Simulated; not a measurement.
## Second-order optical response of TeWS (model structure)

Aim: the second-order susceptibility of TeWS (model structure), which has no centre of inversion. The cell was made here by substitution or stacking, whether or not such a phase is known.

Calculated with an electronic-structure code; DFT, PBE, plane-wave PAW, default files, scalar-relativistic, independent-particle optical response without local fields.

Most raw output is cut from this account.

### Step 1. Starting point

The cell holds 3 atoms: 1 W, 1 Te and 1 S. Cell: a = 3.384 Å, b = 3.384 Å, c = 30.517 Å, α = 90.0°, β = 90.0°, γ = 120.0°. All Se replaced by Te in a single layer of WSeS. Vacuum lies along c. The height across the vacuum is the one that the program set for its solve, not the one typed.

### Step 2. Relaxation

The structure was built or cut out here, so it is relaxed before any spectrum is computed.

This step: DFT, PBE, plane-wave PAW, default files, scalar-relativistic, relaxation.

File input.yaml:

```yaml
crystal:
  lattice:
    - [3.38408055, 0.0, 0.0]
    - [-1.69204028, 2.93069973, 0.0]
    - [0.0, 0.0, 19.22355968]
  atoms:
    - { symbol: W, position: [0.0, 0.0, 0.49535675] }
    - { symbol: Te, position: [0.33333333, 0.66666667, 0.58735373] }
    - { symbol: S, position: [0.33333333, 0.66666667, 0.41264627] }
  periodic: [true, true, false]
kpoints:
  mp_grid: { grid: [9, 9, 1] }
scf:
  occupations: { method: fermi_dirac, width: 0.05 }
hamiltonian:
  xc: pbe
  pseudopotentials: { kind: paw }
output:
  forces: true
  stress: true
relax:
  f_tol: 0.02
  max_steps: 50
  cell: {}
```

Started as:

```
$ dft run input.yaml --threads 4 --pin off --max-ram 8192MiB --backend cpu --events-out ev --progress --plain --runs-dir out
```

The job ended after 20 s (4 threads of AMD EPYC 7R43, shared host; peak memory 0.69 GiB).

With the open boundary the program solves in a cell lengthened to 30.5 Å along the normal; volumes below are of that cell.

The steps of the relaxation:

```tsv
step	energy less that of the first step (eV)	largest force component (eV/Å)	volume (Å³)
1	0.0000	3.3108	302.66
2	0.1445	2.7591	302.92
3	-0.1991	0.4612	302.76
4	-0.2055	0.0251	302.61
5	-0.2073	0.0853	298.57
6	-0.2077	0.0172	299.52
7*	-0.2076	0.0172	299.52
```

Relaxation steps marked * repeat the geometry before them on a plane-wave basis chosen anew for their cell, so energy and pressure can jump there. Relaxation step 2 was tried and not accepted.

Forces are held to the 6 operations that the run works with; a distortion that breaks them can't arise in this run.

```tsv
cell as run	before	after	change
a (Å)	3.384	3.366	-0.5 %
b (Å)	3.384	3.366	-0.5 %
```

The atoms that moved most (Å, along periodic axes as changes of fractional coordinates times the final cell, across vacuum about the mean position):

```tsv
atom	dx	dy	dz	length
W1	0.000	0.000	-0.085	0.085
Te2	0.000	0.000	0.058	0.058
S3	0.000	0.000	0.026	0.026
```

Final coordinates:

```xyz
3
Lattice="3.3665 0.0000 0.0000 -1.6832 2.9155 0.0000 0.0000 0.0000 30.5170" Properties=species:S:1:pos:R:3
W     0.0000    0.0000    9.4380
Te    0.0000    1.9436   11.3493
S     0.0000    1.9436    7.9587
```

The relaxation ends with a largest force component of 0.017 eV/Å.

### Step 3. Ground state and bands

The self-consistent density comes first; it also tells whether there is a gap, which decides the occupations and the need for a Drude term.

This step: DFT, PBE, plane-wave PAW, default files, scalar-relativistic, ground state.

File input.yaml:

```yaml
crystal:
  lattice:
    - [3.3664960631, 2.9e-09, 0.0]
    - [-1.683248034, 2.9154711109, 0.0]
    - [0.0, 0.0, 30.5169985677]
  atoms:
    - { symbol: W, position: [0.0, 0.0, 0.3092705358] }
    - { symbol: Te, position: [0.3333333333, 0.6666666667, 0.3719017568] }
    - { symbol: S, position: [0.3333333333, 0.6666666667, 0.2607971367] }
  periodic: [true, true, false]
kpoints:
  mp_grid: { grid: [9, 9, 1] }
  band_path:
    path:
      - [0.0, 0.0, 0.0]
      - [0.5, 0.0, 0.0]
      - [0.33333333, 0.33333333, 0.0]
      - [0.0, 0.0, 0.0]
    npoints: 20
scf:
  occupations: { method: fermi_dirac, width: 0.05 }
  n_extra_bands: 7
hamiltonian:
  xc: pbe
  pseudopotentials: { kind: paw }
output:
  forces: true
  stress: true
  populations: true
  write_bands: true
```

Wall time 11 s (4 threads); peak memory 0.79 GiB; 39 s of CPU time.

Numbers from this step:

* free energy: -18267.9592 eV
* Fermi energy: -4.391 eV
* gap by band count: 1.210 eV
* electrons: 36
* symmetry operations: 6
* gap on the path: 1.210 eV
* least direct gap on the path: 1.544 eV

There is a gap, 1.21 eV on the path. The cell is left with forces up to 0.02 eV/Å after its relaxation.

### Step 4. Spectrum

With the density converged, the vertical transitions are summed over the zone.

This step: DFT, PBE, plane-wave PAW, default files, scalar-relativistic, independent-particle optical response without local fields.

input.yaml, the sections that differ from step 3:

```yaml
kpoints:
  mp_grid: { grid: [9, 9, 1] }
scf:
  occupations: { method: fixed }
output:
  optics:
    e_range: [0, 12]
    de: 0.05
    sigma: 0.1
    nscf_kmesh: { grid: [18, 18, 1] }
    bands: { spectra_wanted_up_to: 12 }
# crystal, hamiltonian: as in step 3
```

It took 74 s on 4 threads; peak memory 1.4 GiB.

Numbers from this step:

```
static polarisability along x                         : 8.669 Å
onset (0.5 % absorbance, or the direct gap if higher) : 1.544 eV
strongest absorbance peak                             : 3.616 eV
peak absorbance                                       : 28.55 %
least direct gap on the mesh                          : 1.544 eV
bands summed                                          : 58
spectra valid up to                                   : 16.65 eV
program's estimate of the k-sum error in Im epsilon   : 0.08 %
electrons in the f-sum                                : 23.36
```

The absorbance of the free sheet, E ∥ x or y has structure finer than the step of the table below, so its rows give means over 0.25 eV, whole bins alone (the curve runs from 0 to 12 eV). Peaks (eV: height): 2.150: 14.4, 2.850: 22.9, 3.600: 28.5, 4.550: 20.0, 5.850: 17.4, 9.000: 14.1.

The absorbance of the free sheet, E ∥ x or y by photon energy; means over each step:

```tsv
photon energy (eV)	absorbance of the free sheet, E ∥ x or y (%)
1.00	0
1.25	0.00748
1.50	1.78
1.75	5.87
2.00	11.3
2.25	11.4
2.50	7.87
2.75	17.6
3.00	18.9
3.25	15.7
3.50	24.5
3.75	24.6
4.00	14.7
4.25	13.2
4.50	17.6
4.75	15.1
5.00	13.2
5.25	16.5
5.50	15.7
5.75	15.7
6.00	15.0
6.25	14.2
6.50	14.7
6.75	10.1
7.00	10.5
7.25	11.3
7.50	11.0
7.75	10.7
8.00	10.2
8.25	10.2
8.50	12.0
8.75	11.9
9.00	13.6
9.25	12.3
9.50	12.4
9.75	11.8
10.00	11.6
10.25	10.8
10.50	11.6
10.75	10.8
11.00	9.77
11.25	9.39
11.50	9.71
11.75	9.71
```

### Step 5. Second-order susceptibility

Perturbation theory gives the static χ(2) as a third derivative of the energy, with local fields and without empty bands; it vanishes with a centre of inversion.

This step: DFT, PBE, plane-wave PAW, default files, scalar-relativistic, static second-order response by perturbation theory.

input.yaml: that of step 4 with these lines changed.

```diff
@@ -17,8 +17,3 @@
   pseudopotentials: { kind: paw }
-output:
-  optics:
-    e_range: [0, 12]
-    de: 0.05
-    sigma: 0.1
-    nscf_kmesh: { grid: [18, 18, 1] }
-    bands: { spectra_wanted_up_to: 12 }
+dielectric:
+  raman: true
```

Run time: 14 min. Hardware: 4 threads; peak memory 3.1 GiB; 51 min of CPU time.

Numbers from this step:

* largest chi(2) component at low energy: 4.711 nm pm/V

Static second-order susceptibility; symmetry ties some of these components together, cell value times cell height. Chi2, by row:

```tsv
component	χ(2) (nm·pm/V)
xxy	-4.01
xxz	-4.71
yyy	4.01
yyz	-4.71
zzz	-0.21
```

### Step 6. What came out

```
gap on the path                                                      : 1.21 eV
least direct gap on the path                                         : 1.54 eV
static polarisability along x                                        : 8.67 Å
onset (0.5 % absorbance, or the direct gap if higher)                : 1.54 eV
strongest absorbance peak                                            : 3.62 eV
peak absorbance                                                      : 28.6 %
largest chi(2) component at low energy (second-order susceptibility) : 4.71 nm pm/V
```

What this shows: The largest component at low energy is 4.71 nm pm/V. In the base spectrum excitons and phonon-assisted transitions are missing, and so are local fields; PBE gaps are as a rule too small, which pulls the onset down and the polarisability up. In the base run ε includes the program's bounded estimate of what the bands above those summed add. Spin-orbit coupling is left out although heavy atoms are present. In the base run the cell is 30.5 Å high, and the in-plane polarisability is (ε − 1) times that height over 4π; a run in another cell uses its own height.

[Logs are printed without paths, hosts, clocks, repeated set-up lines and the standing remarks that a program may print on its own settings, such as how far it seeks lower states.]

[Hosts, paths, dates, database ids (printed as entryN), source tags and the programs' standing remarks are cut or masked in the printed files.]
